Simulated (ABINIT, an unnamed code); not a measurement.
# Cu2O (Cuprite): Bethe-Salpeter spectra with ABINIT, part 2 of 2

Wanted: excitons and ε₂ of Cu2O (Cuprite).

ABINIT 10.8.3 and the unnamed code; LDA and many-body steps on it, plane waves. Known limits of the many-body steps: not at the basis limit; d shell near the gap, gap tends to lie low; coarse k mesh; bindings not settled in the k mesh.

So far. Step 5 (Dielectric constant by perturbation theory): The field response gives a mean ε∞ of 9.12, which the model screening below takes as its input. Step 7 (Empty states on the mesh, 4×4×4 mesh, 62 bands): On this mesh the gap is 0.616 eV.

The database entry behind the starting cell differs from later determinations by our own check (0.1 to 0.3 % short, probably kX units), so it need not match the best structure at ambient conditions.

In doubt: a PseudoDojo file used here is known to give poor structures and forces (steps 2, 3, 4, 6, 7, 8, 9, 10), which bears on pressures, cells, forces and phonons.

### Step 8. Shifted k mesh (4×4×4)

This step: Bethe-Salpeter equation on LDA with a scissors shift, plane waves, norm-conserving pseudopotentials.

run.abi

```
acell 3*1.0 Angstrom
rprim 
  4.260000000000 0.000000000000 0.000000000000
  0.000000000000 4.260000000000 0.000000000000
  0.000000000000 0.000000000000 4.260000000000
ntypat 2
znucl 29 8
natom 6
typat 1 1 1 1 2 2
xred 
  0.250000000000 0.250000000000 0.250000000000
  0.250000000000 0.750000000000 0.750000000000
  0.750000000000 0.750000000000 0.250000000000
  0.750000000000 0.250000000000 0.750000000000
  0.000000000000 0.000000000000 0.000000000000
  0.500000000000 0.500000000000 0.500000000000
pp_dirpath "pseudos"
pseudos "Cu.upf, O.upf"
ecut 38
ngkpt 4 4 4
nshiftk 1
shiftk 0.11 0.21 0.31
kptopt 3
chksymbreak 0
istwfk *1
occopt 1
irdwfk 1
optdriver 99
bs_calctype 1
mbpt_sciss 0.856 eV
bs_loband 27
nband 50
bs_exchange_term 1
bs_coulomb_term 21
bs_coupling 0
bs_algorithm 2
bs_freq_mesh 0 7 0.05 eV
zcut 0.15 eV
ecuteps 3
ecutwfn 19
inclvkb 2
mdf_epsinf 9.12
irdden 1
bs_haydock_niter 300
bs_haydock_tol -0.02 0
indata_prefix "in"
outdata_prefix "out"
tmpdata_prefix "tmp"
```

Started as:

```
> OMP_NUM_THREADS=1 mpirun -n 16 abinit run.abi > log
```

Numbers of over 12 decimals in the logs are rounded to 6 here.

The log of the run:

```text
.Version 10.8.3 of ABINIT. v10.8.2 released Aug 2026.

 Symmetries : space group Pn -3 m (#224); Bravais cP (primitive cubic)
[... echo of the input left out ...]
== DATASET  1 ==================================================================
-   mpi_nproc: 16, omp_nthreads: 1 (-1 if OMP is not activated)

--- !DatasetInfo
iteration_state: {dtset: 1, }
dimensions: {natom: 6, nkpt: 64, mband: 50, nsppol: 1, nspinor: 1, nspden: 1, mpw: 2074, }
cutoff_energies: {ecut:  19.0, pawecutdg:  -1.0, }
electrons: {nelect:   8.80000000E+01, charge:   0.00000000E+00, occopt:   1.00000000E+00, tsmear:   1.00000000E-02, }

 Exciton: Calculation of dielectric properties by solving the Bethe-Salpeter equation
 in frequency domain and reciprocal space on a transitions basis set.
 Based on a program developed by L. Reining, V. Olevano, F. Sottile,
 S. Albrecht, and G. Onida. Incorporated in ABINIT by M. Giantomassi.

.Using double precision arithmetic ; gwpc =  8

[... cell and pseudopotentials left out ...]
--------------------------------------------------------------------------------

 ==== K-mesh for the wavefunctions ====
 Number of points in the irreducible wedge :    64
[... list of points left out ...]
 Together with 48 symmetry operations and time-reversal symmetry
 yields    64 points in the full Brillouin Zone.

 ==== Q-mesh for the screening function ====
 Number of points in the irreducible wedge :    10
[... list of points left out ...]
 Together with 48 symmetry operations and time-reversal symmetry
 yields    64 points in the full Brillouin Zone.

 vcoul_init : cutoff-mode = AUXILIARY_FUNCTION
 q-points for optical limit:   1
     1)      0.000010    0.000020    0.000030
 setmesh: FFT mesh size selected  =    24x   24x   24
[...]
q = (  1.281234  0.000000  0.000000) [r.l.u.]
 q = (  0.000000  1.281234  0.000000) [r.l.u.]
 q = (  0.000000  0.000000  1.281234) [r.l.u.]
 q = (  1.281234  0.000000  0.000000) [r.l.u.]
 q = (  0.000000  1.281234  0.000000) [r.l.u.]
 q = (  0.000000  0.000000  1.281234) [r.l.u.]
 Number of electrons calculated from density =   87.2493; Expected =   88.0000
 average of density, n =  0.167239
 r_s =    1.1260
 omega_plasma =   39.4479 [eV]

. Writing resonant excitonic Hamiltonian on file out_BSR; file size=   0.36 [Gb].
 Writing KS-RPA macroscopic dielectric function without local fields to file: out_RPA_NLF_MDF
 Writing GW-RPA macroscopic dielectric function without local fields to file: out_GW_NLF_MDF
 >>> Haydock algorithm converged twice within haydock_tol=  -2.00E-02 after 148 iterations.
 >>> Haydock algorithm converged twice within haydock_tol=  -2.00E-02 after 146 iterations.
 >>> Haydock algorithm converged twice within haydock_tol=  -2.00E-02 after 148 iterations.
 >>> Haydock algorithm converged twice within haydock_tol=  -2.00E-02 after 153 iterations.
 >>> Haydock algorithm converged twice within haydock_tol=  -2.00E-02 after 149 iterations.
 >>> Haydock algorithm converged twice within haydock_tol=  -2.00E-02 after 155 iterations.
 Writing EXC Macroscopic dielectric function to file: out_EXC_MDF

 Macroscopic dielectric function:
 omega [eV] <KS_RPA_nlf>  <GW_RPA_nlf>  <BSE>
   0.0000   8.0701   0.0000   6.5044   0.0000   7.4395   0.0000
   0.0500   8.0725   0.0146   6.5054   0.0058   7.4410   0.0093
   0.1000   8.0796   0.0294   6.5083   0.0115   7.4456   0.0186
[...]
0.4000   8.2282   0.1262   6.5662   0.0475   7.5395   0.0775
   0.4500   8.2721   0.1451   6.5830   0.0539   7.5667   0.0882

== END DATASET(S) ==============================================================
================================================================================

 -outvars: echo values of variables after computation  --------
           etotal      0.0000000000E+00
            nband          50
             nkpt          64
          spgroup         224
 [... the other variables as echoed above ...]

 Calculation completed.
```

Numbers from this step:

- direct gap of the transition levels: 1.472 eV
- transitions in the window: 6912
- Coulomb term of one mesh cell: 0.2630 eV

### Step 9. Empty states on the mesh, 6×6×6 mesh, 62 bands

This step: DFT, LDA, plane waves, norm-conserving pseudopotentials.

Edit run.abi of step 8 so:

```diff
@@ -19,3 +19,3 @@
 ecut 38
-ngkpt 4 4 4
+ngkpt 6 6 6
 nshiftk 1
@@ -24,23 +24,10 @@
 chksymbreak 0
+iscf -2
+irdden 1
 istwfk *1
-occopt 1
-irdwfk 1
-optdriver 99
-bs_calctype 1
-mbpt_sciss 0.856 eV
-bs_loband 27
-nband 50
-bs_exchange_term 1
-bs_coulomb_term 21
-bs_coupling 0
-bs_algorithm 2
-bs_freq_mesh 0 7 0.05 eV
-zcut 0.15 eV
-ecuteps 3
-ecutwfn 19
-inclvkb 2
-mdf_epsinf 9.12
-irdden 1
-bs_haydock_niter 300
-bs_haydock_tol -0.02 0
+nband 62
+nbdbuf 4
+tolwfr 1e-09
+nstep 60
+prtvol 0
 indata_prefix "in"
```

The log of the run:

```text
.Version 10.8.3 of ABINIT. v10.8.2 released Aug 2026.

 Symmetries : space group Pn -3 m (#224); Bravais cP (primitive cubic)
[... echo of the input left out ...]
== DATASET  1 ==================================================================
-   mpi_nproc: 16, omp_nthreads: 1 (-1 if OMP is not activated)

--- !DatasetInfo
iteration_state: {dtset: 1, }
dimensions: {natom: 6, nkpt: 216, mband: 62, nsppol: 1, nspinor: 1, nspden: 1, mpw: 5868, }
cutoff_energies: {ecut:  38.0, pawecutdg:  -1.0, }
[...]
0.15663    0.20433    0.20789    0.20992    0.23036    0.25853    0.26127    0.49136
   0.49736    0.49883    0.53799    0.54313    0.54961    0.60339    0.67200    0.67566
   0.67772    0.68420    0.69042    0.78141    0.78360    0.78462
 prteigrs : prtvol=0 or 1, do not print more k-points.

== END DATASET(S) ==============================================================
================================================================================

 -outvars: echo values of variables after computation  --------
            nband          62
             nkpt         216
          spgroup         224
 [... the other variables as echoed above ...]

 Calculation completed.
```

This step gave:

* gap: 0.5562 eV
* k of the valence top: 0.0183, 0.035, 0.0517
* k of the conduction bottom: 0.0183, 0.035, 0.0517
* least direct gap: 0.5562 eV
* k points computed: 216
* lowest point of the top converged band, above the valence top: 12.79 eV

On this mesh the gap is 0.556 eV.

### Step 10. Denser, shifted k mesh (6×6×6)

This step: Bethe-Salpeter equation on LDA with a scissors shift, plane waves, norm-conserving pseudopotentials.

Edit run.abi of step 9 so:

```diff
@@ -24,10 +24,23 @@
 chksymbreak 0
-iscf -2
+istwfk *1
+occopt 1
+irdwfk 1
+optdriver 99
+bs_calctype 1
+mbpt_sciss 0.856 eV
+bs_loband 40
+nband 50
+bs_exchange_term 1
+bs_coulomb_term 21
+bs_coupling 0
+bs_algorithm 2
+bs_freq_mesh 0 7 0.05 eV
+zcut 0.15 eV
+ecuteps 3
+ecutwfn 19
+inclvkb 2
+mdf_epsinf 9.12
 irdden 1
-istwfk *1
-nband 62
-nbdbuf 4
-tolwfr 1e-09
-nstep 60
-prtvol 0
+bs_haydock_niter 300
+bs_haydock_tol -0.02 0
 indata_prefix "in"
```

The log of the run:

```text
.Version 10.8.3 of ABINIT. v10.8.2 released Aug 2026.

 Symmetries : space group Pn -3 m (#224); Bravais cP (primitive cubic)
[... echo of the input left out ...]
== DATASET  1 ==================================================================
-   mpi_nproc: 16, omp_nthreads: 1 (-1 if OMP is not activated)

--- !DatasetInfo
iteration_state: {dtset: 1, }
dimensions: {natom: 6, nkpt: 216, mband: 50, nsppol: 1, nspinor: 1, nspden: 1, mpw: 2076, }
cutoff_energies: {ecut:  19.0, pawecutdg:  -1.0, }
electrons: {nelect:   8.80000000E+01, charge:   0.00000000E+00, occopt:   1.00000000E+00, tsmear:   1.00000000E-02, }

 Exciton: Calculation of dielectric properties by solving the Bethe-Salpeter equation
 in frequency domain and reciprocal space on a transitions basis set.
 Based on a program developed by L. Reining, V. Olevano, F. Sottile,
 S. Albrecht, and G. Onida. Incorporated in ABINIT by M. Giantomassi.

.Using double precision arithmetic ; gwpc =  8

[... cell and pseudopotentials left out ...]
--------------------------------------------------------------------------------

 ==== K-mesh for the wavefunctions ====
 Number of points in the irreducible wedge :   216
[... list of points left out ...]
 Together with 48 symmetry operations and time-reversal symmetry
 yields   216 points in the full Brillouin Zone.

 ==== Q-mesh for the screening function ====
 Number of points in the irreducible wedge :    20
[... list of points left out ...]
 Together with 48 symmetry operations and time-reversal symmetry
 yields   216 points in the full Brillouin Zone.

 vcoul_init : cutoff-mode = AUXILIARY_FUNCTION
 q-points for optical limit:   1
     1)      0.000010    0.000020    0.000030
 setmesh: FFT mesh size selected  =    24x   24x   24
[...]
q = (  1.281234  0.000000  0.000000) [r.l.u.]
 q = (  0.000000  1.281234  0.000000) [r.l.u.]
 q = (  0.000000  0.000000  1.281234) [r.l.u.]
 q = (  1.281234  0.000000  0.000000) [r.l.u.]
 q = (  0.000000  1.281234  0.000000) [r.l.u.]
 q = (  0.000000  0.000000  1.281234) [r.l.u.]
 Number of electrons calculated from density =   87.2495; Expected =   88.0000
 average of density, n =  0.167239
 r_s =    1.1260
 omega_plasma =   39.4480 [eV]

. Writing resonant excitonic Hamiltonian on file out_BSR; file size=   0.31 [Gb].
 Writing KS-RPA macroscopic dielectric function without local fields to file: out_RPA_NLF_MDF
 Writing GW-RPA macroscopic dielectric function without local fields to file: out_GW_NLF_MDF
 >>> Haydock algorithm converged twice within haydock_tol=  -2.00E-02 after 136 iterations.
 >>> Haydock algorithm converged twice within haydock_tol=  -2.00E-02 after 134 iterations.
 >>> Haydock algorithm converged twice within haydock_tol=  -2.00E-02 after 143 iterations.
 >>> Haydock algorithm converged twice within haydock_tol=  -2.00E-02 after 139 iterations.
 >>> Haydock algorithm converged twice within haydock_tol=  -2.00E-02 after 142 iterations.
 >>> Haydock algorithm converged twice within haydock_tol=  -2.00E-02 after 136 iterations.
 Writing EXC Macroscopic dielectric function to file: out_EXC_MDF

 Macroscopic dielectric function:
 omega [eV] <KS_RPA_nlf>  <GW_RPA_nlf>  <BSE>
   0.0000   6.8260   0.0000   5.4644   0.0000   6.1732   0.0000
   0.0500   6.8283   0.0138   5.4652   0.0052   6.1745   0.0080
   0.1000   6.8350   0.0277   5.4678   0.0104   6.1785   0.0161
[...]
0.4000   6.9755   0.1205   5.5199   0.0427   6.2595   0.0669
   0.4500   7.0173   0.1389   5.5349   0.0485   6.2830   0.0762

== END DATASET(S) ==============================================================
================================================================================

 -outvars: echo values of variables after computation  --------
           etotal      0.0000000000E+00
            nband          50
             nkpt         216
          spgroup         224
 [... the other variables as echoed above ...]

 Calculation completed.
```

This step gave:

```yaml
direct_gap_of_the_transition_levels: 1.412 eV
transitions_in_the_window: 6480
coulomb_term_of_one_mesh_cell: 0.1754 eV
```

Mean over the three Cartesian directions of q; broadening 0.15 eV; transition window only. Limits: finite bands, cutoff and mesh; d shell near the gap, gap tends to lie low; exciton not shown settled in the k mesh. ε₂ against photon energy; read off at these points:

```csv
photon energy (eV),BSE,no electron-hole interaction,"Kohn-Sham, no shift"
0.00,0,0,0
0.20,0.0324,0.0208,0.0563
0.40,0.0669,0.0427,0.120
0.60,0.106,0.0669,0.205
0.80,0.154,0.0951,0.335
1.00,0.216,0.130,0.594
1.20,0.305,0.175,1.36
1.40,0.448,0.240,2.82
1.60,0.722,0.344,3.24
1.80,1.44,0.543,3.26
2.00,3.59,1.08,4.05
2.20,4.70,2.55,4.28
2.40,4.66,3.29,5.65
2.60,5.72,3.20,8.04
2.80,7.05,3.84,10.7
3.00,9.75,4.27,12.2
3.20,12.0,5.07,11.4
3.40,13.8,7.41,9.70
3.60,12.2,9.96,8.52
3.80,9.61,12.1,8.01
3.85,9.18,12.2,7.79
4.00,8.20,11.9,7.05
4.20,7.00,10.1,5.59
4.40,5.99,8.79,4.24
4.60,4.62,8.21,3.27
4.80,3.47,7.37,2.70
5.00,2.54,6.02,1.98
5.20,2.06,4.60,1.51
5.40,1.86,3.50,1.37
5.60,1.45,2.87,1.39
5.80,1.11,2.20,1.33
6.00,1.03,1.60,1.27
6.20,1.11,1.39,1.27
6.40,1.13,1.39,1.19
6.60,1.06,1.37,1.10
6.80,1.04,1.28,0.970
```

### Step 11. Negative scissors

Edit run.abi of step 10 so:

```diff
@@ -19,6 +19,6 @@
 ecut 38
-ngkpt 6 6 6
+ngkpt 4 4 4
 nshiftk 1
-shiftk 0.11 0.21 0.31
-kptopt 3
+shiftk 0 0 0
+kptopt 1
 chksymbreak 0
@@ -29,18 +29,15 @@
 bs_calctype 1
-mbpt_sciss 0.856 eV
-bs_loband 40
-nband 50
+mbpt_sciss -3.0 eV
+bs_loband 42
+nband 47
 bs_exchange_term 1
-bs_coulomb_term 21
+bs_coulomb_term 11
 bs_coupling 0
-bs_algorithm 2
-bs_freq_mesh 0 7 0.05 eV
+bs_algorithm 1
+bs_freq_mesh 0 1 0.05 eV
 zcut 0.15 eV
-ecuteps 3
+ecuteps 4
 ecutwfn 19
 inclvkb 2
-mdf_epsinf 9.12
-irdden 1
-bs_haydock_niter 300
-bs_haydock_tol -0.02 0
+irdscr 1
 indata_prefix "in"
```

The log of the run:

```text
.Version 10.8.3 of ABINIT. v10.8.2 released Aug 2026.

 Symmetries : space group Pn -3 m (#224); Bravais cP (primitive cubic)
================================================================================
 Values of the parameters that define the memory need of the present run
     intxc =       0    ionmov =       0      iscf =       7    lmnmax =       6
     lnmax =       6     mgfft =      32  mpssoang =       3    mqgrid =    3001
     natom =       6  nloc_mem =       1    nspden =       1   nspinor =       1
    nsppol =       1      nsym =      48    n1xccc =    2501    ntypat =       2
    occopt =       1   xclevel =       1
-    mband =          47        mffmem =           1         mkmem =           1
       mpw =        2103          nfft =       32768          nkpt =          10
================================================================================
  Rough estimation (10% accuracy) of disk space for files :
================================================================================

--------------------------------------------------------------------------------
------------- Echo of variables that govern the present computation ------------
--------------------------------------------------------------------------------
 -outvars: echo values of preprocessed input variables --------
            acell      1.8897261259E+00  1.8897261259E+00  1.8897261259E+00 Bohr

     bs_algorithm           1
     bs_freq_mesh      0.00000000E+00  3.67493222E-02  1.83746611E-03 Hartree
        bs_loband          42
      chksymbreak           0
             ecut      1.90000000E+01 Hartree
          ecuteps      4.00000000E+00 Hartree
          ecutwfn      1.90000000E+01 Hartree
-          fftalg         312
           irdscr           1
[...]
q = (  0.000000  1.281234  0.000000) [r.l.u.]
 q = (  0.000000  0.000000  1.281234) [r.l.u.]
 q = (  1.281234  0.000000  0.000000) [r.l.u.]
 q = (  0.000000  1.281234  0.000000) [r.l.u.]
 q = (  0.000000  0.000000  1.281234) [r.l.u.]
 Number of electrons calculated from density =   87.2543; Expected =   88.0000
 average of density, n =  0.167248
 r_s =    1.1259
 omega_plasma =   39.4490 [eV]

. Writing resonant excitonic Hamiltonian on file out_BSR; file size=   0.00 [Gb].
 Direct diagonalization of the resonant excitonic Hamiltonian, Matrix size= 576
. Using LAPACK sequential version.
 Excitonic eigenvalues in eV up to n=   32
****************************************-934.15867-879.59279-814.28141-781.69231
-748.04133-731.25742-697.11097-672.58384-653.34636-636.99099-618.20690-595.93017
-580.91930-567.31895-551.23293-534.50500-515.37353-510.15854-495.45459-477.64142
-468.54903-453.52046-448.21707-432.42430-431.42896-413.82003-401.59124-390.41178

 First excitonic eigenvalue= ******* [eV]
 Last  excitonic eigenvalue= 1916.28 [eV]

 GW  direct gap       0.00  0.00 [eV]
 EXC direct gap       0.00  0.00 [eV]
 EXC binding energy  -0.00  0.00 [eV]

 Excitonic eigenvalues up to the GW energy gap [eV]

 Macroscopic dielectric function:
 omega [eV] <KS_RPA_nlf>  <GW_RPA_nlf>  <BSE>
   0.0000   7.8605   0.0000  -8.5599   0.0000  11.0993   0.0000
   0.0500   7.8664   0.0376  -8.2443  -2.3360  10.8470   1.5733
   0.1000   7.8843   0.0759  -7.2947  -4.5711  10.2267   2.8871
[...]
0.4000   8.2733   0.3638   4.1044  -3.2104   5.3866   7.2200
   0.4500   8.3955   0.4326   4.0385  -1.7002   4.0503   7.6193

 Writing KS-RPA macroscopic dielectric function without local fields to file: out_RPA_NLF_MDF
 Writing GW-RPA macroscopic dielectric function without local fields to file: out_GW_NLF_MDF
 Writing EXC Macroscopic dielectric function to file: out_EXC_MDF

--- !ERROR
message: |
    The integral of the imaginary of dielectric function is negative !!!

--- !ERROR
message: |
    The integral of the imaginary of dielectric function is negative !!!

--- from the log ---
The integral of the imaginary of dielectric function is negative !!!
```

The run stopped with an error.

The program's words: The integral of the imaginary of dielectric function is negative !!!

The fault put into this input: negative scissors.

### Step 12. The runs together

```csv
run,mesh,transitions,broadening (eV),direct gap (eV),lowest state (eV),binding (eV),mesh cell's term (eV),tallest peak (eV),height
model screening,4×4×4,2304,0.15,1.364,-,-,0.263,3.25,15.4
shifted k mesh (4×4×4),4×4×4,6912,0.15,1.472,-,-,0.263,3.40,16.3
"denser, shifted k mesh (6×6×6)",6×6×6,6480,0.15,1.412,-,-,0.175,3.40,13.8
```

### Step 13. Results

- model screening: tallest peak 3.2 eV
- shifted k mesh (4×4×4): tallest peak 3.4 eV
- denser, shifted k mesh (6×6×6): tallest peak 3.4 eV

**Reading.** Shifted k mesh (4×4×4), against «model screening (4×4×4)»: the tallest peak goes from 3.25 eV to 3.40 eV (keys changed: shiftk, kptopt, bs_loband and ecuteps). Denser, shifted k mesh (6×6×6), against «shifted k mesh (4×4×4)»: the tallest peak stays (keys changed: ngkpt, bs_loband and the band window). A rigid shift treats all transitions alike. In the G0W0 table the openings from the upper filled bands to the empty bands at the same k run from +0.27 to +0.86 eV (median +0.27), where the shift is +0.86 eV, so peaks stand off by such differences. Lines within a few meV of each other can be one level split by numerical noise, or distinct levels. Screening is static and electronic alone, and only transitions inside the band window count. A d shell, filled or nearly so, lies near the gap. One-shot GW converges very slowly in bands there, not always from below, and on a semilocal start the gap tends to come out low; starts rich in exact exchange can overshoot instead.

[Paths, hosts, dates, memory and timing lines, banners, echoed tables and standing remarks are left out of the program output.]

[Logs are printed without paths, hosts, clocks, repeated set-up lines and the standing remarks that a program may print on its own settings, such as how far it seeks lower states.]

[Runs of the session that timed out or met a known fault of the program may be left out.]

[Hosts, paths, dates, database ids (printed as entryN), source tags and the programs' standing remarks are cut or masked in the printed files.]

[G0W0 gaps are taken among the corrected bands and points alone; a level outside them can change the order at an edge.]

[Where the unnamed code stands beside ABINIT at settings called matched, ABINIT's density can come from a denser mesh and the files from another edition; pairs whose starting gaps differed by over 0.03 eV were left out, so agreement reads better than it is.]
